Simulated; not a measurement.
**Phonons of Li3BrO (Pm-3m) against volume**

Wanted: mode Grüneisen parameters of Li3BrO (Pm-3m).

Method: DFT PBEsol, scalar-relativistic, plane waves, PAW; PAW set soft_1.

Report form: the programs' logs are mostly left out.

## (1) Set-up

It takes space group Pm-3m (No. 221, cubic). Conventional cell: a = 3.936 Å, b = 3.936 Å, c = 3.936 Å, α = 90.00°, β = 90.00°, γ = 90.00°. Nearest to Li lie 2 O at 1.97 Å and 4 Br at 2.78 Å and 8 Li at 2.78 Å. Nearest to Br lie 12 Li at 2.78 Å. Nearest to O lie 6 Li at 1.97 Å. Farther neighbours and most contacts between anions are not listed.

## (2) Phonons on a q mesh

The cell comes from relaxations at this level that are not shown. Stability and thermal properties need the whole zone. Linear response on a 4×4×4 q mesh gives force constants as far as a supercell of that size would, and the tensors from the zone-centre run are typed in so that the long-range dipole term is interpolated apart.

Contents of input.yaml:

```yaml
crystal:
  lattice:
    - [3.9361081291, 0.0, 0.0]
    - [0.0, 3.9361081291, 0.0]
    - [0.0, 0.0, 3.9361081291]
  atoms:
    - { symbol: Li, position: [0.5, 0.0, 0.0] }
    - { symbol: Li, position: [0.0, 0.5, 0.0] }
    - { symbol: Li, position: [0.0, 0.0, 0.5] }
    - { symbol: Br, position: [0.5, 0.5, 0.5] }
    - { symbol: O, position: [0.0, 0.0, 0.0] }
kpoints:
  mp_grid: { grid: [8, 8, 8] }
hamiltonian:
  xc: pbesol
  pseudopotentials: { kind: paw, paw: { folder: soft_1 }, xc_functional: pbe }
scf:
  occupations: { method: fixed }
output:
  eigenvalues: true
phonons:
  method: dfpt
  qmesh: [4, 4, 4]
  temperatures: { t_max: 1000, t_step: 50 }
  qpath:
    path:
      - [[0.0, 0.0, 0.0], [0.0, 0.5, 0.0], [0.5, 0.5, 0.0], [0.0, 0.0, 0.0], [0.5, 0.5, 0.5], [0.0, 0.5, 0.0]]
      - [[0.5, 0.5, 0.5], [0.5, 0.5, 0.0]]
    npoints: 10
  non_analytic_term:
    high_frequency_dielectric_tensor: [[3.696, 0.0, 0.0], [0.0, 3.696, 0.0], [0.0, 0.0, 3.696]]
    born_effective_charges:
      - { species: Li, tensor: [[0.9797, 0.0, 0.0], [0.0, 1.2052, 0.0], [0.0, 0.0, 1.2052]] }
      - { species: Li, tensor: [[1.2052, 0.0, 0.0], [0.0, 0.9797, 0.0], [0.0, 0.0, 1.2052]] }
      - { species: Li, tensor: [[1.2052, 0.0, 0.0], [0.0, 1.2052, 0.0], [0.0, 0.0, 0.9797]] }
      - { species: Br, tensor: [[-1.2117, 0.0, 0.0], [0.0, -1.2117, 0.0], [0.0, 0.0, -1.2117]] }
      - { species: O, tensor: [[-2.1784, 0.0, 0.0], [0.0, -2.1784, 0.0], [0.0, 0.0, -2.1784]] }
    source: "zone-centre run at this cell"
```

Started as:

```sh
$ dft run input.yaml --threads 4 --pin off --max-ram 10240MiB --backend cpu --events-out ev --progress --plain --runs-dir out
```

Elapsed: 5.7 min, on 4 threads of Arm Neoverse V1, shared host; peak memory 1.3 GiB.

This step gave:

```yaml
gap_on_the_k_mesh: 4.317 eV
volume_per_atom: 12.20 Å³
sum_rule_residual_before_enforcement: 1.48e-4 eV/Å²
lowest_frequency_on_the_path: 0 cm⁻¹
point_group: m-3m
highest_frequency_on_the_path_or_at_a_solved_wavevector: 580.2 cm⁻¹
mean_frequency: 292.7 cm⁻¹
debye_temperature_second_moment: 602 K
logarithmic_mean_frequency: 253.1 cm⁻¹
highest_optical_mode_at_the_zone_centre_no_lo_to_term: 469.9 cm⁻¹
lowest_optical_zone_centre_mode: 163.7 cm⁻¹
lowest_mode_on_the_q_mesh_acoustic_modes_at_gamma_apart: 71.29 cm⁻¹
zero_point_energy_per_atom: 54.43 meV
heat_capacity_at_300_k: 20.76 J/(mol atoms K)
vibrational_entropy_at_300_k: 22.39 J/(mol atoms K)
edges_of_the_widest_gap_between_branches_on_path_and_mesh: 122, 163.7 cm⁻¹
```

Frequencies (cm⁻¹) solved at each irreducible wavevector; negative means imaginary. Frequencies by wavevector, by row:

| q in reciprocal lattice units | star | mode 1 | mode 2 | mode 3 | mode 4 | mode 13 | mode 14 | mode 15 |
| --- | --- | --- | --- | --- | --- | --- | --- | --- |
| 0 0 0 | 1 | 0 | 0 | 0 | 163.7 | 469.9 | 469.9 | 469.9 |
| 0 0 0.25 | 6 | 71.3 | 71.3 | 93.6 | 171.8 | 467.7 | 467.7 | 566.2 |
| 0 0 -0.5 | 3 | 97 | 97 | 122 | 181.3 | 465.6 | 465.6 | 546 |
| 0 0.25 0.25 | 12 | 73.9 | 86.1 | 110.5 | 190.1 | 465.6 | 476.4 | 549.7 |
| 0 0.25 -0.5 | 12 | 95.6 | 96.6 | 108.2 | 205.9 | 463.6 | 511.6 | 518.4 |
| 0 -0.5 -0.5 | 3 | 94 | 97.2 | 97.2 | 171.3 | 461.9 | 484.8 | 545 |
| 0.25 0.25 0.25 | 8 | 93 | 93 | 105.9 | 194 | 428.4 | 472.2 | 549.9 |
| 0.25 0.25 -0.5 | 12 | 95.2 | 107.3 | 108 | 197.7 | 428.5 | 462.2 | 554.6 |
| 0.25 -0.5 -0.5 | 6 | 106.9 | 108 | 108 | 167.8 | 414.9 | 420.1 | 572.1 |
| -0.5 -0.5 -0.5 | 1 | 117 | 117 | 117 | 164.1 | 374.7 | 374.7 | 579.8 |

Symmetry leaves 10 wavevectors to solve. The lowest mode among them, the acoustic zeros apart, lies at q = (0, 0, 0.25) and is real, 71.3 cm⁻¹.

## (3) Relaxing at another volume, volume ratio 0.97

The volume is scaled by 0.97 and held; symmetry leaves nothing to relax, so this is a single point. The modes can then be followed against volume.

input.yaml, the sections that differ from step 2:

```yaml
crystal:
  lattice:
    - [3.8963467427, 0.0, 0.0]
    - [0.0, 3.8963467427, 0.0]
    - [0.0, 0.0, 3.8963467427]
  atoms:
    - { symbol: Li, position: [0.5, 0.0, 0.0] }
    - { symbol: Li, position: [0.0, 0.5, 0.0] }
    - { symbol: Li, position: [0.0, 0.0, 0.5] }
    - { symbol: Br, position: [0.5, 0.5, 0.5] }
    - { symbol: O, position: [0.0, 0.0, 0.0] }
output:
  forces: true
  stress: true
  eigenvalues: true
# kpoints, hamiltonian, scf: as in step 2
# phonons: removed
```

Elapsed: 0.85 s, on 4 threads; peak memory 0.33 GiB; 2.7 s of CPU time.

This step gave:

```yaml
pressure: 1.698 GPa
gap_on_the_k_mesh: 4.345 eV
volume_per_atom: 11.83 Å³
direct_gap_on_mesh: 4.345 eV
```

At this level the gap is 4.34 eV on the k-mesh of the self-consistent run, which can miss the band edges.

## (4) Phonons at the other volume, volume ratio 0.97

The phonons are repeated at this volume on the same k and q meshes.

Edit input.yaml of step 3 so:

```diff
@@ -19,4 +19,13 @@
 output:
-  forces: true
-  stress: true
   eigenvalues: true
+phonons:
+  method: dfpt
+  dielectric: true
+  rigid_motions: translations
+  qmesh: [4, 4, 4]
+  temperatures: { t_max: 1000, t_step: 50 }
+  qpath:
+    path:
+      - [[0.0, 0.0, 0.0], [0.0, 0.5, 0.0], [0.5, 0.5, 0.0], [0.0, 0.0, 0.0], [0.5, 0.5, 0.5], [0.0, 0.5, 0.0]]
+      - [[0.5, 0.5, 0.5], [0.5, 0.5, 0.0]]
+    npoints: 10
```

It took 5.9 min on 4 threads; peak memory 1.3 GiB; 23 min of CPU time.

Numbers from this step:

```yaml
sum_rule_residual_before_enforcement: 1.75e-4 eV/Å²
miss_of_the_charge_sum_rule: 0.002757 e
estimated_error_of_the_dielectric_tensor: 0.009668
estimated_error_of_the_born_charges: 0.008710 e
highest_frequency_on_the_path_or_at_a_solved_wavevector: 603.4 cm⁻¹
mean_frequency: 304.2 cm⁻¹
debye_temperature_second_moment: 627 K
logarithmic_mean_frequency: 263.2 cm⁻¹
highest_optical_mode_at_the_zone_centre_no_lo_to_term: 503.1 cm⁻¹
lowest_optical_zone_centre_mode: 174 cm⁻¹
mean_high_frequency_dielectric_constant: 3.729
largest_born_charge_third_of_the_trace: -2.191 e
mean_static_dielectric_constant: 11.13
top_of_the_zone_centre_spectrum_with_the_field: 602.2 cm⁻¹
lowest_mode_on_the_q_mesh_acoustic_modes_at_gamma_apart: 73.81 cm⁻¹
zero_point_energy_per_atom: 56.58 meV
```

Frequencies (cm⁻¹) solved at each irreducible wavevector; negative means imaginary. Frequencies by wavevector, by row:

| q in reciprocal lattice units | star | mode 1 | mode 2 | mode 3 | mode 4 | mode 13 | mode 14 | mode 15 |
| --- | --- | --- | --- | --- | --- | --- | --- | --- |
| 0 0 0 | 1 | 0 | 0 | 0 | 174 | 503.1 | 503.1 | 503.1 |
| 0 0 0.25 | 6 | 73.8 | 73.8 | 98.3 | 180.7 | 501.2 | 501.2 | 584.4 |
| 0 0 -0.5 | 3 | 101.8 | 101.8 | 127.6 | 187.8 | 499.4 | 499.4 | 555.8 |
| 0 0.25 0.25 | 12 | 78.2 | 89.8 | 115.8 | 197.2 | 489.9 | 499.4 | 571.8 |
| 0 0.25 -0.5 | 12 | 100.6 | 101.9 | 113.6 | 211.5 | 497.7 | 520.4 | 544.7 |
| 0 -0.5 -0.5 | 3 | 99.3 | 103 | 103 | 175.2 | 493 | 496.1 | 569.4 |
| 0.25 0.25 0.25 | 8 | 97.7 | 97.7 | 111.5 | 203.7 | 460.7 | 479.5 | 576.9 |
| 0.25 0.25 -0.5 | 12 | 100.7 | 112.9 | 113.5 | 205.5 | 460.6 | 470.3 | 580.6 |
| 0.25 -0.5 -0.5 | 6 | 112.6 | 113.8 | 113.8 | 171.6 | 427.5 | 445.9 | 596.9 |
| -0.5 -0.5 -0.5 | 1 | 122.7 | 122.7 | 122.7 | 167.9 | 391.8 | 391.8 | 603.4 |

The highest optical mode at the zone centre (no LO-TO term) is 503.1 cm⁻¹, +33.2 cm⁻¹ against the base run.

## (5) Relaxing at another volume, volume ratio 1.03

The volume is scaled by 1.03 and held; symmetry leaves nothing to relax, so this is a single point. The modes can then be followed against volume.

input.yaml, the sections that differ from step 4:

```yaml
crystal:
  lattice:
    - [3.9750820314, 0.0, 0.0]
    - [0.0, 3.9750820314, 0.0]
    - [0.0, 0.0, 3.9750820314]
  atoms:
    - { symbol: Li, position: [0.5, 0.0, 0.0] }
    - { symbol: Li, position: [0.0, 0.5, 0.0] }
    - { symbol: Li, position: [0.0, 0.0, 0.5] }
    - { symbol: Br, position: [0.5, 0.5, 0.5] }
    - { symbol: O, position: [0.0, 0.0, 0.0] }
output:
  forces: true
  stress: true
  eigenvalues: true
# kpoints, hamiltonian, scf: as in step 4
# phonons: removed
```

Run time: 0.88 s. Hardware: 4 threads; peak memory 0.34 GiB.

Numbers from this step:

```yaml
pressure: -1.462 GPa
gap_on_the_k_mesh: 4.289 eV
volume_per_atom: 12.56 Å³
direct_gap_on_mesh: 4.289 eV
```

The run ends at a pressure of -1.46 GPa.

## (6) Phonons at the other volume, volume ratio 1.03

Edit input.yaml of step 5 so:

```diff
@@ -19,4 +19,13 @@
 output:
-  forces: true
-  stress: true
   eigenvalues: true
+phonons:
+  method: dfpt
+  dielectric: true
+  rigid_motions: translations
+  qmesh: [4, 4, 4]
+  temperatures: { t_max: 1000, t_step: 50 }
+  qpath:
+    path:
+      - [[0.0, 0.0, 0.0], [0.0, 0.5, 0.0], [0.5, 0.5, 0.0], [0.0, 0.0, 0.0], [0.5, 0.5, 0.5], [0.0, 0.5, 0.0]]
+      - [[0.5, 0.5, 0.5], [0.5, 0.5, 0.0]]
+    npoints: 10
```

Run time: 6 min. Hardware: 4 threads; peak memory 1.3 GiB.

Numbers from this step:

```yaml
sum_rule_residual_before_enforcement: 3.47e-4 eV/Å²
miss_of_the_charge_sum_rule: 9.84e-6 e
highest_frequency_on_the_path_or_at_a_solved_wavevector: 561 cm⁻¹
mean_frequency: 281.6 cm⁻¹
debye_temperature_second_moment: 579 K
logarithmic_mean_frequency: 243.4 cm⁻¹
highest_optical_mode_at_the_zone_centre_no_lo_to_term: 438.6 cm⁻¹
lowest_optical_zone_centre_mode: 153.7 cm⁻¹
mean_high_frequency_dielectric_constant: 3.666
largest_born_charge_third_of_the_trace: -2.166 e
mean_static_dielectric_constant: 12.47
top_of_the_zone_centre_spectrum_with_the_field: 561.0 cm⁻¹
lowest_mode_on_the_q_mesh_acoustic_modes_at_gamma_apart: 68.83 cm⁻¹
zero_point_energy_per_atom: 52.38 meV
heat_capacity_at_300_k: 21.02 J/(mol atoms K)
vibrational_entropy_at_300_k: 23.21 J/(mol atoms K)
```

The highest optical mode at the zone centre (no LO-TO term) is 438.6 cm⁻¹, -31.3 cm⁻¹ against the base run.

## (7) Grüneisen parameters

The Grüneisen parameter of a mode is minus the logarithmic change of its frequency with volume, −d ln ω / d ln V; weighted by heat capacity it gives the expansion.

Numbers from this step:

- bulk modulus: 52.7 GPa

Phonon branches along the path, in cm⁻¹:

| point | branch 1 | branch 2 | branch 3 | branch 4 | branch 12 | branch 13 | branch 14 | branch 15 |
| --- | --- | --- | --- | --- | --- | --- | --- | --- |
| Γ | 0 | 0 | 0 | 164 | 441 | 470 | 470 | 580 |
| halfway | 71 | 71 | 94 | 172 | 447 | 468 | 468 | 566 |
| X | 97 | 97 | 122 | 181 | 457 | 466 | 466 | 546 |
| halfway | 96 | 97 | 108 | 206 | 406 | 464 | 512 | 518 |
| M | 94 | 97 | 97 | 171 | 377 | 462 | 485 | 545 |
| halfway | 74 | 86 | 110 | 190 | 429 | 466 | 476 | 550 |
| Γ | 0 | 0 | 0 | 164 | 441 | 470 | 470 | 580 |
| halfway | 93 | 93 | 106 | 194 | 428 | 428 | 472 | 550 |
| R | 117 | 117 | 117 | 164 | 375 | 375 | 375 | 580 |
| halfway | 95 | 107 | 108 | 198 | 395 | 428 | 462 | 555 |
| X | 97 | 97 | 122 | 181 | 457 | 466 | 466 | 546 |
| jump to R | 117 | 117 | 117 | 164 | 375 | 375 | 375 | 580 |
| halfway | 107 | 108 | 108 | 168 | 377 | 415 | 420 | 572 |
| M | 94 | 97 | 97 | 171 | 377 | 462 | 485 | 545 |

The same for volume x 0.97:

| point | branch 1 | branch 2 | branch 3 | branch 4 | branch 12 | branch 13 | branch 14 | branch 15 |
| --- | --- | --- | --- | --- | --- | --- | --- | --- |
| Γ | 0 | 0 | 0 | 174 | 457 | 503 | 503 | 602 |
| X | 102 | 102 | 128 | 188 | 483 | 499 | 499 | 556 |
| M | 99 | 103 | 103 | 175 | 391 | 493 | 496 | 569 |
| Γ | 0 | 0 | 0 | 174 | 457 | 503 | 503 | 602 |
| R | 123 | 123 | 123 | 168 | 389 | 392 | 392 | 603 |
| X | 102 | 102 | 128 | 188 | 483 | 499 | 499 | 556 |
| R | 123 | 123 | 123 | 168 | 389 | 392 | 392 | 603 |
| M | 99 | 103 | 103 | 175 | 391 | 493 | 496 | 569 |

The same for volume x 1.03:

| point | branch 1 | branch 2 | branch 3 | branch 4 | branch 12 | branch 13 | branch 14 | branch 15 |
| --- | --- | --- | --- | --- | --- | --- | --- | --- |
| Γ | 0 | 0 | 0 | 154 | 423 | 439 | 439 | 561 |
| X | 92 | 92 | 117 | 175 | 433 | 433 | 433 | 537 |
| M | 89 | 92 | 92 | 168 | 367 | 429 | 477 | 522 |
| Γ | 0 | 0 | 0 | 154 | 423 | 439 | 439 | 561 |
| R | 111 | 111 | 111 | 161 | 361 | 361 | 361 | 558 |
| X | 92 | 92 | 117 | 175 | 433 | 433 | 433 | 537 |
| R | 111 | 111 | 111 | 161 | 361 | 361 | 361 | 558 |
| M | 89 | 92 | 92 | 168 | 367 | 429 | 477 | 522 |

Mode Grueneisen parameter -dln(w)/dln(V), modes matched by rank; at Γ the acoustic branches take the value of a neighbouring point of the path. Mode grüneisen parameters along the path, in :

| point | branch 1 | branch 2 | branch 3 | branch 4 | branch 12 | branch 13 | branch 14 | branch 15 |
| --- | --- | --- | --- | --- | --- | --- | --- | --- |
| Γ | 0.82 | 0.82 | 1.93 | 2.07 | 1.26 | 2.29 | 2.29 | 1.18 |
| halfway | 1.17 | 1.17 | 1.64 | 1.68 | 1.43 | 2.33 | 2.33 | 0.99 |
| X | 1.63 | 1.63 | 1.49 | 1.16 | 1.84 | 2.37 | 2.37 | 0.58 |
| halfway | 1.73 | 1.83 | 1.63 | 0.90 | 2.39 | 2.40 | 0.88 | 1.32 |
| M | 1.82 | 1.97 | 1.97 | 0.73 | 1.06 | 2.32 | 0.65 | 1.45 |
| halfway | 1.92 | 1.41 | 1.55 | 1.21 | 2.47 | 2.05 | 1.33 | 1.23 |
| Γ | 2.09 | 0.87 | 1.39 | 2.07 | 1.26 | 2.29 | 2.29 | 1.18 |
| halfway | 1.67 | 1.67 | 1.73 | 1.63 | 2.46 | 2.46 | 0.52 | 1.58 |
| R | 1.62 | 1.62 | 1.62 | 0.74 | 1.26 | 1.36 | 1.36 | 1.31 |
| halfway | 1.91 | 1.71 | 1.67 | 1.29 | 2.45 | 2.44 | 0.57 | 1.51 |
| X | 1.63 | 1.63 | 1.49 | 1.16 | 1.84 | 2.37 | 2.37 | 0.58 |
| jump to R | 1.62 | 1.62 | 1.62 | 0.74 | 1.26 | 1.36 | 1.36 | 1.31 |
| halfway | 1.76 | 1.76 | 1.76 | 0.73 | 1.09 | 1.74 | 1.27 | 1.40 |
| M | 1.82 | 1.97 | 1.97 | 0.73 | 1.06 | 2.32 | 0.65 | 1.45 |

(dS/dlnV)/C_V. Thermodynamic Grueneisen parameter against temperature:

| temperature (K) | thermodynamic Grueneisen parameter |
| --- | --- |
| 50 | 1.57 |
| 100 | 1.38 |
| 150 | 1.32 |
| 200 | 1.30 |
| 250 | 1.3 |
| 300 | 1.30 |
| 350 | 1.30 |
| 400 | 1.30 |
| 450 | 1.30 |
| 500 | 1.30 |
| 550 | 1.30 |
| 600 | 1.30 |
| 650 | 1.3 |
| 700 | 1.3 |
| 750 | 1.3 |
| 800 | 1.3 |
| 850 | 1.3 |
| 900 | 1.3 |
| 950 | 1.30 |
| 1000 | 1.3 |

Gamma C_V/(B V) at the static volume. The volume expansion by temperature:

| temperature (K) | volume expansion (1e-6/K) |
| --- | --- |
| 50 | 13.7 |
| 100 | 32.3 |
| 150 | 47.3 |
| 200 | 57.9 |
| 250 | 65.0 |
| 300 | 69.7 |
| 350 | 72.9 |
| 400 | 75.2 |
| 450 | 76.8 |
| 500 | 78.0 |
| 550 | 79.0 |
| 600 | 79.7 |
| 650 | 80.3 |
| 700 | 80.8 |
| 750 | 81.1 |
| 800 | 81.4 |
| 850 | 81.7 |
| 900 | 81.9 |
| 950 | 82.1 |
| 1000 | 82.3 |

## (8) Results

```yaml
bulk_modulus: 52.7 GPa
gap_deformation_potential: -0.935 eV
thermodynamic_grueneisen_parameter_at_300_k: 1.299
volume_expansion_at_300_k_estimated: 69.69 × 10⁻⁶ K⁻¹
```

In words: By this estimate the volume grows by 69.7 × 10⁻⁶ per kelvin at 300 K. Without the field, the highest optical mode at Γ goes from 503 to 439 cm⁻¹ as the cell grows, a Grüneisen parameter of 2.29. Mode parameters on the path run from 0.29 to 2.6, with a median of 1.3. Branches are matched by rank, so values near crossings are rough. The expansion is the Grüneisen estimate at the static volume, with the static bulk modulus. The PAW files were made for PBE and serve the other functionals too.

[Logs are printed without paths, hosts, clocks, repeated set-up lines and the standing remarks that a program may print on its own settings, such as how far it seeks lower states.]

[Hosts, paths, dates, database ids (printed as entryN), source tags and the programs' standing remarks are cut or masked in the printed files.]
